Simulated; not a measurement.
# A ladder of settings on liquid SiO1.8 at 3800 K (140 atoms)

Aim: see how far forces, energy and pressure of liquid SiO1.8 at 3800 K (140 atoms) move when the settings change, and what each change costs. A setting counts as converged where the r.m.s. difference of forces stays under 1 % of the r.m.s. force.

Calculated with an electronic-structure code; Kohn-Sham DFT, PBE, PAW (set soft_2), plane waves.

## Step 1: The starting structure

The cell holds 140 atoms: 50 Si and 90 O. Cell: a = 13.095 Å, b = 13.095 Å, c = 13.095 Å, α = 90.0°, β = 90.0°, γ = 90.0°. 140 atoms (50 Si, 90 O) placed at random at 2.1 g/cm³, melted at 5000 K for 10 ps at fixed volume with the Tersoff Si-O potential (Munetoh et al., Comput. Mater. Sci. 39, 334 (2007)). Snapshot at the end of a hold of 5 ps at 3800 K and fixed volume.

Limits known from the start: The network of bonds at the start is that of the classical potential that made the cell, and needn't be the one that DFT or experiment would give. Only the Γ point is sampled in the main run, in a cell whose shortest periodic width is 13 Å.

## Step 2: Plane-wave single point

The first run fixes the reference, at a cutoff of 420 eV.

Input file input.yaml:

```yaml
crystal:
  lattice:
    - [13.0955, 0.0, 0.0]
    - [0.0, 13.0955, 0.0]
    - [0.0, 0.0, 13.0955]
  atoms:
    - { symbol: Si, position: [0.98744, 0.80258, 0.67074] }
    - { symbol: Si, position: [0.15543, 0.83833, 0.91277] }
    - { symbol: Si, position: [0.48817, 0.35032, 0.30228] }
    - { symbol: Si, position: [0.10976, 0.32982, 0.51658] }
    - { symbol: Si, position: [0.56067, 0.87771, 0.91934] }
    - { symbol: Si, position: [0.04424, 0.91649, 0.35073] }
    - { symbol: Si, position: [0.31755, 0.67947, 0.80563] }
    - { symbol: Si, position: [0.43407, 0.99911, 0.56823] }
    - { symbol: Si, position: [0.23639, 0.73379, 0.18273] }
    - { symbol: Si, position: [0.90317, 0.48454, 0.12701] }
    - { symbol: Si, position: [0.49397, 0.42791, 0.09179] }
    - { symbol: Si, position: [0.64358, 0.24516, 0.16328] }
    - { symbol: Si, position: [0.9257, 0.15065, 0.53597] }
    - { symbol: Si, position: [0.51478, 0.031, 0.08756] }
    - { symbol: Si, position: [0.13091, 0.57379, 0.50368] }
    - { symbol: Si, position: [0.42087, 0.87909, 0.25009] }
    - { symbol: Si, position: [0.29885, 0.14738, 0.73839] }
    - { symbol: Si, position: [0.222, 0.52429, 0.88401] }
    - { symbol: Si, position: [0.62586, 0.47418, 0.72305] }
    - { symbol: Si, position: [0.97706, 0.69358, 0.00599] }
    - { symbol: Si, position: [0.11408, 0.53551, 0.21373] }
    - { symbol: Si, position: [0.54949, 0.19472, 0.48753] }
    - { symbol: Si, position: [0.66312, 0.85095, 0.13744] }
    - { symbol: Si, position: [0.38432, 0.61251, 0.02417] }
    - { symbol: Si, position: [0.74224, 0.64614, 0.23884] }
    - { symbol: Si, position: [0.0574, 0.59615, 0.74013] }
    - { symbol: Si, position: [0.06625, 0.33315, 0.84958] }
    - { symbol: Si, position: [0.49996, 0.59843, 0.2544] }
    - { symbol: Si, position: [0.75641, 0.99349, 0.5752] }
    - { symbol: Si, position: [0.42326, 0.42761, 0.87558] }
    - { symbol: Si, position: [0.14003, 0.12913, 0.23613] }
    - { symbol: Si, position: [0.25664, 0.88714, 0.45212] }
    [... 102 atom lines left out ...]
    - { symbol: O, position: [0.97696, 0.7377, 0.55841] }
    - { symbol: O, position: [0.54679, 0.84141, 0.784] }
    - { symbol: O, position: [0.77689, 0.02788, 0.69118] }
    - { symbol: O, position: [0.84063, 0.06447, 0.51476] }
    - { symbol: O, position: [0.97751, 0.69003, 0.72997] }
    - { symbol: O, position: [0.54541, 0.99989, 0.96388] }
kpoints:
  mp_grid: { grid: [1, 1, 1] }
hamiltonian:
  xc: pbe
scf:
  occupations: { method: fermi_dirac, width: 0.025 }
output:
  forces: true
  stress: true
  populations: true
  dos:
    method: { smearing: { sigma: 0.1 } }
    de: 0.1
    projected: { site_lists: { O: [O], Si: [Si] } }
  eigenvalues: true
  write_density: true
  write_potential: true
  volumetric_format: npy
```

Run with:

```
dft run input.yaml --threads 4 --pin off --max-ram 8192MiB --backend cpu --events-out ev --progress --plain --runs-dir out
```

Numbers of over 12 decimals in the logs are rounded to 6 here.

Log:

```text
Engine: dft, aarch64-unknown-linux-gnu
Pseudopotentials: kind: paw
Pseudopotential: Si, paw, valence charge 4, recommended cutoff 420 eV (normal), Si.paw
Pseudopotential: O, paw, valence charge 6, recommended cutoff 420 eV (normal), O.paw
[... 5 lines on functional and potentials left out ...]
Crystal: 140 atoms, lattice volume = 2245.775 Å³
Basis set: ecut = 420 eV, 43819 PW (Γ), exchange–correlation on 180×180×180 points (8 copies of the dense FFT grid, shifted against one another)
Bands: 510, of which v1, the nominal top of the filled ones, is band 370 counted from 1 (369 counted from 0)
Symmetry: 1 space group operations
Space group: P1 (ITA 1), of the structure as read, at distance tolerance 1.3e-4 Å
k-points: 1
[... 5 lines on functional and potentials left out ...]
Initial density: superposition of atomic densities (neutral atoms: chi_scale 0, normalization atom), corrected by the library's trained network
Initial wavefunctions: pseudopotential atomic-orbital guess
Functional: x = pbe(κ = 0.804, μ = 0.219515), c = pbe(β = 0.066725)
SCF iter   1: F=—  HF=-82863.472451 eV  |F-HF|=—  |Δ(HF+E_count)|=         —  Δρ=1.28e-2  dr2=1.40e1  ethr=1.77e-3  ⟨swp⟩=6.0  Hψ=2417  notcnv=0  defer=51
preconditioner: auto → LDOS  [insulator: Δε(μ)=0.119 eV  Ē_g=13.689 eV  σ=0.025 eV  W_gap=0.83  n_scr=460 (ndim 8)  ℏωp=21.3 eV  f_vac=0.206  D(μ)=16.37/eV (n_scr^D=56)  ε∞_Penn≈3.4  β→1.0]
SCF iter   2: F=—  HF=-82864.854968 eV  |F-HF|=—  |Δ(HF+E_count)|=    1.38e0  Δρ=2.59e-2  dr2=4.85e1  ethr=1.77e-3  ⟨swp⟩=2.0  Hψ=640  notcnv=0  defer=129  recentre
SCF iter   3: F=—  HF=-82862.384794 eV  |F-HF|=—  |Δ(HF+E_count)|=    2.47e0  Δρ=7.69e-3  dr2=5.20e0  ethr=1.77e-3  ⟨swp⟩=2.0  Hψ=663  notcnv=0  defer=79
SCF iter   4: F=—  HF=-82861.886010 eV  |F-HF|=—  |Δ(HF+E_count)|=   4.99e-1  Δρ=2.86e-3  dr2=4.03e-1  ethr=7.03e-4  ⟨swp⟩=2.0  Hψ=412  notcnv=0  defer=122
SCF iter   5: F=—  HF=-82861.868858 eV  |F-HF|=—  |Δ(HF+E_count)|=   1.72e-2  Δρ=2.47e-3  dr2=3.05e-1  ethr=5.45e-5  ⟨swp⟩=2.0  Hψ=595  notcnv=0  defer=123
SCF iter   6: F=—  HF=-82861.863689 eV  |F-HF|=—  |Δ(HF+E_count)|=   5.17e-3  Δρ=2.01e-3  dr2=1.05e-1  ethr=4.13e-5  ⟨swp⟩=1.0  Hψ=387  notcnv=0  defer=123
SCF iter   7: F=—  HF=-82861.863459 eV  |F-HF|=—  |Δ(HF+E_count)|=   2.30e-4  Δρ=2.01e-3  dr2=1.98e-1  ethr=1.42e-5  ⟨swp⟩=2.0  Hψ=665  notcnv=0  defer=123
SCF iter   8: F=—  HF=-82861.862984 eV  |F-HF|=—  |Δ(HF+E_count)|=   4.75e-4  Δρ=1.68e-3  dr2=1.33e-1  ethr=1.42e-5  ⟨swp⟩=1.0  Hψ=387  notcnv=0  defer=123
SCF iter   9: F=—  HF=-82861.863905 eV  |F-HF|=—  |Δ(HF+E_count)|=   9.21e-4  Δρ=9.93e-4  dr2=7.41e-2  ethr=1.42e-5  ⟨swp⟩=2.0  Hψ=388  notcnv=0  defer=123
SCF iter  10: F=—  HF=-82861.863176 eV  |F-HF|=—  |Δ(HF+E_count)|=   7.29e-4  Δρ=5.75e-4  dr2=9.97e-3  ethr=1.00e-5  ⟨swp⟩=1.0  Hψ=387  notcnv=0  defer=123
[...]
SCF iter  17: F=—  HF=-82861.862892 eV  |F-HF|=—  |Δ(HF+E_count)|=   1.27e-5  Δρ=5.48e-5  dr2=9.42e-5  ethr=3.99e-8  ⟨swp⟩=2.0  Hψ=670  notcnv=0  defer=123
SCF iter  18: F=—  HF=-82861.863383 eV  |F-HF|=—  |Δ(HF+E_count)|=   4.91e-4  Δρ=3.27e-5  dr2=3.80e-5  ethr=1.27e-8  ⟨swp⟩=2.0  Hψ=823  notcnv=0  defer=123
SCF iter  19: F=—  HF=-82861.863383 eV  |F-HF|=—  |Δ(HF+E_count)|=   4.73e-7  Δρ=2.24e-5  dr2=1.83e-5  ethr=5.13e-9  ⟨swp⟩=2.0  Hψ=388  notcnv=0  defer=123
SCF iter  20: F=—  HF=-82861.863385 eV  |F-HF|=—  |Δ(HF+E_count)|=   2.02e-6  Δρ=1.93e-5  dr2=1.13e-5  ethr=2.48e-9  ⟨swp⟩=2.0  Hψ=400  notcnv=0  defer=123
SCF iter  21: F=—  HF=-82861.863385 eV  |F-HF|=—  |Δ(HF+E_count)|=   7.15e-7  Δρ=1.00e-5  dr2=3.85e-6  ethr=1.53e-9  ⟨swp⟩=2.0  Hψ=400  notcnv=0  defer=123
SCF iter  22: F=—  HF=-82861.863385 eV  |F-HF|=—  |Δ(HF+E_count)|=   3.34e-7  Δρ=6.91e-6  dr2=1.92e-6  ethr=5.20e-10  ⟨swp⟩=2.0  Hψ=388  notcnv=0  defer=123
SCF iter  23: F=—  HF=-82861.863385 eV  |F-HF|=—  |Δ(HF+E_count)|=   3.62e-8  Δρ=4.06e-6  dr2=6.09e-7  ethr=2.60e-10  ⟨swp⟩=2.0  Hψ=392  notcnv=0  defer=123
SCF iter  24: F=—  HF=-82861.863385 eV  |F-HF|=—  |Δ(HF+E_count)|=   2.81e-8  Δρ=2.96e-6  dr2=2.86e-7  ethr=8.23e-11  ⟨swp⟩=2.0  Hψ=541  notcnv=0  defer=123
SCF iter  25: F=—  HF=-82861.863385 eV  |F-HF|=—  |Δ(HF+E_count)|=   1.37e-8  Δρ=1.93e-6  dr2=1.49e-7  ethr=3.86e-11  ⟨swp⟩=2.0  Hψ=446  notcnv=0  defer=123
SCF iter  26: F=-82861.863385 eV  HF=-82861.863385 eV  |F-HF|=5.12e-8  |Δ(HF+E_count)|=  7.28e-11  Δρ=1.39e-6  dr2=6.76e-8  ethr=1.35e-11  ⟨swp⟩=19.0  Hψ=4303  notcnv=0
SCF 1 converged in 26 iterations: F = -82861.863385 eV  dr2 = 6.76e-8
  greatest PAW one-centre occupation: 0.886 electrons in one spin orbital (limit 2), on the O atom at site 131 (counted from 0), in its partial waves of l = 0
WARN: The input density's exchange-correlation potential varies sharply where the density is thin. Do not read a vacuum level from v_tot or v_xc, or from such a field of the output density. On a cell that repeats whose density bears no net charge and no dipole along the vacuum's axis use v_es (v_loc + v_h of the components); [...]
SCF converged after 26 iterations
Free energy (F): -82861.863385 eV
Harris-Foulkes:  -82861.863385 eV  (|F-HF|=5.12e-8)
Internal energy: -82861.721256 eV  (E = F + TS)
E sigma→0 (E₀):  -82861.792320 eV
Entropy (-TS):   -0.142129 eV (-1.015 meV/atom)
Fermi energy:    4.096970 eV
--- Per-component energies (eV) ---
  E_band       = -3988.555748
  E_kinetic    = 18063.537049
  E_local      = -63779.247247  (includes V_loc(G=0)·N_el)
  E_nonlocal   = 5506.100204
  E_hartree    = 25202.728228
  E_xc         = -9393.868100
  E_vxc        = -10806.259396  (∫ρ·V_xc dr)
  E_paw        = -39894.440030  (= ΣΔE_a)
  E_vpaw       = -3378.363562  (= ΣTr[D̂ρ^β])
  E_aug_tail   = 0.223948  (compensation charges beyond the density's cutoff)
  E_ewald      = -18566.755307
  E_smearing   = -0.142129  (= −TS)
  E_closure    = -0.000000  (closes the sum)
  Σ components = -82861.863385   (vs F -82861.863385, Δ=0.00e0)
--- Forces (eV/Å), atoms counted from 1 ---
  atom   1  Si     0.15663284     3.16684079     1.89063530
  atom   2  Si    -2.05255988    -0.32913698    -3.05554585
  atom   3  Si     0.23599560     4.80546091     2.88131694
  atom   4  Si     1.66622872     1.47456824     1.54443116
  atom   5  Si     2.65488420    -0.72476588     0.04574915
  atom   6  Si    -2.63517021     0.12871629    -1.27532013
  atom   7  Si    -1.50460408     0.22442880     2.32148410
  atom   8  Si    -2.56873110     3.62660129     1.25609774
  atom   9  Si     3.19258206     2.73252912    -2.27003405
  atom  10  Si    -2.23834025    -0.82616002    -1.26248071
  atom  11  Si    -1.39911207     0.28476938     0.06141656
  atom  12  Si     0.55465570    -1.48597325    -2.13860562
  atom  13  Si     2.12618536     2.52647795    -1.08926959
  atom  14  Si     2.87206885     0.14672297    -3.24392196
[...]
atom 139  O     -1.22419571    -4.26879444     2.57873174
  atom 140  O      0.73343490    -1.28429045    -0.04498304
  max |Σ_I F_I| component: 6.78e-5 eV/Å
--- Stress (GPa, compression-positive) ---
       -1.390665      -0.589828      -2.744351
       -0.589828       1.176067      -3.167851
       -2.744351      -3.167852       0.436867
  P = ⅓ Tr σ = 0.0741 GPa (0.741 kbar)
--- Band table (eV) ---
  k-point 0: bands = ["-19.6595", "-19.5848", "-19.4273", "-19.1711", [... 494 levels ...], "10.8604", "10.8910", "10.9166", "10.9600", "10.9766", "11.0419", "11.0825", "11.1107", "11.1630", "11.1837", "11.1998", "11.2351"]
--- Löwdin populations: 140 sites ---
  site symbol       q [e]
     0     Si      2.4188
     1     Si      2.3255
     2     Si      2.3577
[...]
139      O      6.7306
  spilling = 0.013872 (of n_electrons = 740.000000)
```

Run time: 97 s. Hardware: 4 threads of Arm Neoverse V1, shared host; peak memory 3 GiB; 6.1 min of CPU time.

The program notes that the exchange-correlation potential is rough where the density is thin.

Read from the output:

```
free energy                             : -82861.8634 eV
free energy per atom                    : -591.8705 eV/atom
SCF cycles                              : 26
pressure                                : 0.07409 GPa
r.m.s. force component                  : 2.598 eV/Å
longest force                           : 15.94 eV/Å
Fermi energy                            : 4.097 eV
levels partly filled by over 2 per cent : 5
spilling of the projection              : 0.01387
```

The r.m.s. force component of 2.6 eV/Å and the pressure of 0.074 GPa set the scale for the differences below.

## Step 3: Dispersion D4

Semilocal functionals miss long-range dispersion, so a term for it is added. Such a term doesn't depend on the density, so the levels stay.

This step: Kohn-Sham DFT, PBE+D4, PAW (set soft_2), plane waves.

input.yaml, the sections that differ from step 2:

```yaml
hamiltonian:
  xc: pbe
  dispersion: d4
output:
  forces: true
  stress: true
  populations: true
  dos:
    method: { smearing: { sigma: 0.15 } }
    de: 0.1
    projected: { site_lists: { O: [O], Si: [Si] } }
  eigenvalues: true
# crystal, kpoints, scf: as in step 2
```

Log:

```text
[...]
Crystal: 140 atoms, lattice volume = 2245.775 Å³
Basis set: ecut = 420 eV, 43819 PW (Γ), exchange–correlation on 180×180×180 points (8 copies of the dense FFT grid, shifted against one another)
Bands: 510, of which v1, the nominal top of the filled ones, is band 370 counted from 1 (369 counted from 0)
Symmetry: 1 space group operations
[...]
k-points: 1
[...]
SCF iter   1: F=—  HF=-82886.115559 eV  |F-HF|=—  |Δ(HF+E_count)|=         —  Δρ=1.28e-2  dr2=1.40e1  ethr=1.77e-3  ⟨swp⟩=6.0  Hψ=2417  notcnv=0  defer=51
[...]
SCF iter  25: F=—  HF=-82884.506493 eV  |F-HF|=—  |Δ(HF+E_count)|=   1.36e-8  Δρ=1.93e-6  dr2=1.49e-7  ethr=3.86e-11  ⟨swp⟩=2.0  Hψ=446  notcnv=0  defer=123
SCF iter  26: F=-82884.506492 eV  HF=-82884.506493 eV  |F-HF|=5.13e-8  |Δ(HF+E_count)|=  1.02e-10  Δρ=1.39e-6  dr2=6.76e-8  ethr=1.35e-11  ⟨swp⟩=14.0  Hψ=2836  notcnv=0
WARN: dispersion: an atom stands within reach of a switch of its C6 between two reference coordination numbers of its element: through that C6 alone, e_disp changes by 0.025 eV or more while the distances to its neighbours run over a stretch of 0.05 Å that contains this geometry (sites counted from 0 in the run's list of atoms or, [...]
SCF 1 converged in 26 iterations: F = -82884.506492 eV  dr2 = 6.76e-8
[...]
SCF converged after 26 iterations
Free energy (F): -82884.506492 eV
[...]
Internal energy: -82884.364363 eV  (E = F + TS)
E sigma→0 (E₀):  -82884.435428 eV
Entropy (-TS):   -0.142129 eV (-1.015 meV/atom)
Fermi energy:    4.096970 eV
[...]
Σ components = -82884.506492   (vs F -82884.506492, Δ=0.00e0)
--- Forces (eV/Å), atoms counted from 1 ---
  atom   1  Si     0.16656722     3.18515147     1.88274578
  atom   2  Si    -2.06222884    -0.36314956    -3.04051871
  atom   3  Si     0.34618351     4.71276670     3.13625013
  atom   4  Si     1.57787213     1.41583227     1.54431245
[...]
atom 140  O      0.73651682    -1.29916737    -0.03760084
  max |Σ_I F_I| component: 7.19e-5 eV/Å
--- Stress (GPa, compression-positive) ---
       -2.329508      -0.597384      -2.632408
       -0.597384       0.180231      -3.237084
       -2.632408      -3.237086      -0.544800
  P = ⅓ Tr σ = -0.8980 GPa (-8.980 kbar)
--- Band table (eV) ---
[...]
--- Löwdin populations: 140 sites ---
  site symbol       q [e]
     0     Si      2.4188
     1     Si      2.3255
     2     Si      2.3577
[...]
139      O      6.7306
  spilling = 0.013872 (of n_electrons = 740.000000)
```

It took 92 s on 4 threads; peak memory 3 GiB.

The program notes that the dispersion model switches parameters near this geometry.

Forces differ from the reference by 66 meV/Å r.m.s., 2.6 % of their size; the pressure by -0.97 GPa. The program warns that the dispersion model switches parameters near this geometry, so part of the change in forces and pressure may be an artefact.

## Step 4: Support functions low

The cell is solved in localised support functions.

This step: Kohn-Sham DFT, PBE, PAW (set soft_2), localised support functions (low).

input.yaml, as its differences from that of step 3:

```diff
@@ -11,5 +11,6 @@
   xc: pbe
-  dispersion: d4
 scf:
   occupations: { method: fermi_dirac, width: 0.025 }
+  eigensolver: { kind: { support_functions: { accuracy: low } } }
+  max_iter: 150
 output:
```

Log:

```text
Warning: scf.eigensolver.kind.support_functions: disabling space-group detection — the functions' gradient is summed over unrotated k-points, so no spatial operation reduces the k-mesh or symmetrises the density; time reversal is kept, so that k and −k are solved as one point where they differ and the mesh holds both, and exact exchange and, on two spinor components, a DFT+U term hold to it where the run has them: [...]
settings of this run that can trade accuracy for cost: scf.eigensolver.kind.support_functions; scf.eigensolver.kind.support_functions.accuracy: low [...]
[...]
Crystal: 140 atoms, lattice volume = 2245.775 Å³
Basis set: ecut = 420 eV, 43819 PW (Γ), exchange–correlation on 192×192×192 points (8 copies of the dense FFT grid, shifted against one another)
Bands: 444, of which v1, the nominal top of the filled ones, is band 370 counted from 1 (369 counted from 0)
Symmetry: 1 space group operations
k-points: 1
[...]
SCF iter   1: F=—  HF=-82847.364405 eV  |F-HF|=—  |Δ(HF+E_count)|=         —  Δρ=1.11e-1  dr2=3.06e2  ethr=1.00e-1
[...]
SCF iter  20: F=—  HF=-82862.516032 eV  |F-HF|=—  |Δ(HF+E_count)|=   2.71e-3  Δρ=4.17e-5  dr2=6.70e-5  ethr=1.10e-8  κ⁻¹=3.2e-4(r=7)
SCF iter  21: F=-82862.517977 eV  HF=-82862.517997 eV  |F-HF|=1.93e-5  |Δ(HF+E_count)|=   1.96e-3  Δρ=3.23e-5  dr2=2.55e-5  ethr=9.06e-9
SCF 1 converged in 21 iterations: F = -82862.543823 eV  dr2 = 2.55e-5
[...]
output.dos: on the support functions the solved levels are converged up to 3.215 eV from the Fermi level, so that the curves end at 2.394 eV, below the run's highest bands: a larger scf.n_extra_bands or scf.max_iter (beside forces or a stress its default or more) can extend them
SCF converged after 21 iterations
Stability not checked: this state was not tested for a lower state beside it, because the mixer in use, unlike msr1, does not test its closes by its own steps (another_mixer; see scf.mixing.algorithm and scf.lower_state_search)
Free energy (F): -82862.543823 eV
[...]
Internal energy: -82862.401760 eV  (E = F + TS)
E sigma→0 (E₀):  -82862.472791 eV
Entropy (-TS):   -0.142063 eV (-1.015 meV/atom)
Fermi energy:    4.097542 eV
[...]
Σ components = -82862.543823   (vs F -82862.543823, Δ=0.00e0)
--- Forces (eV/Å), atoms counted from 1 ---
  atom   1  Si     0.15632721     3.16321532     1.88513151
  atom   2  Si    -2.05179322    -0.32813044    -3.05308013
  atom   3  Si     0.23577754     4.80559695     2.88114588
  atom   4  Si     1.66635968     1.47509495     1.54494626
[...]
atom 140  O      0.73353713    -1.28402165    -0.04514688
  max |Σ_I F_I| component: 5.85e-3 eV/Å
--- Stress (GPa, compression-positive) ---
       -1.385337      -0.589460      -2.744636
       -0.589465       1.181330      -3.168645
       -2.744642      -3.168645       0.444233
  P = ⅓ Tr σ = 0.0801 GPa (0.801 kbar)
--- Band table (eV) ---
[...]
--- Löwdin populations: 140 sites ---
  site symbol       q [e]
     0     Si      2.4193
     1     Si      2.3261
     2     Si      2.3582
[...]
139      O      6.7300
  spilling = 0.013906 (of n_electrons = 740.000000)
[...]
```

Elapsed: 4.4 min, on 4 threads; peak memory 4.2 GiB.

The program notes that the band table was not solved further than the SCF left it and it switched symmetry off.

Keys that differ from the reference: support_functions.accuracy = "low" and scf.max_iter = 150.

Forces differ from the reference by 1.1 meV/Å r.m.s., 0.041 % of their size, well within a tolerance of 1 %; the energy by -4.9 meV/atom. It took 4.4 min and 21 cycles; the reference's time can't be set against it, since the two runs asked for unlike analyses.

(Continued in part 2 of 2.)

[Logs are printed without paths, hosts, clocks, repeated set-up lines and the standing remarks that a program may print on its own settings, such as how far it seeks lower states.]

[Hosts, paths, dates, database ids (printed as entryN), source tags and the programs' standing remarks are cut or masked in the printed files.]
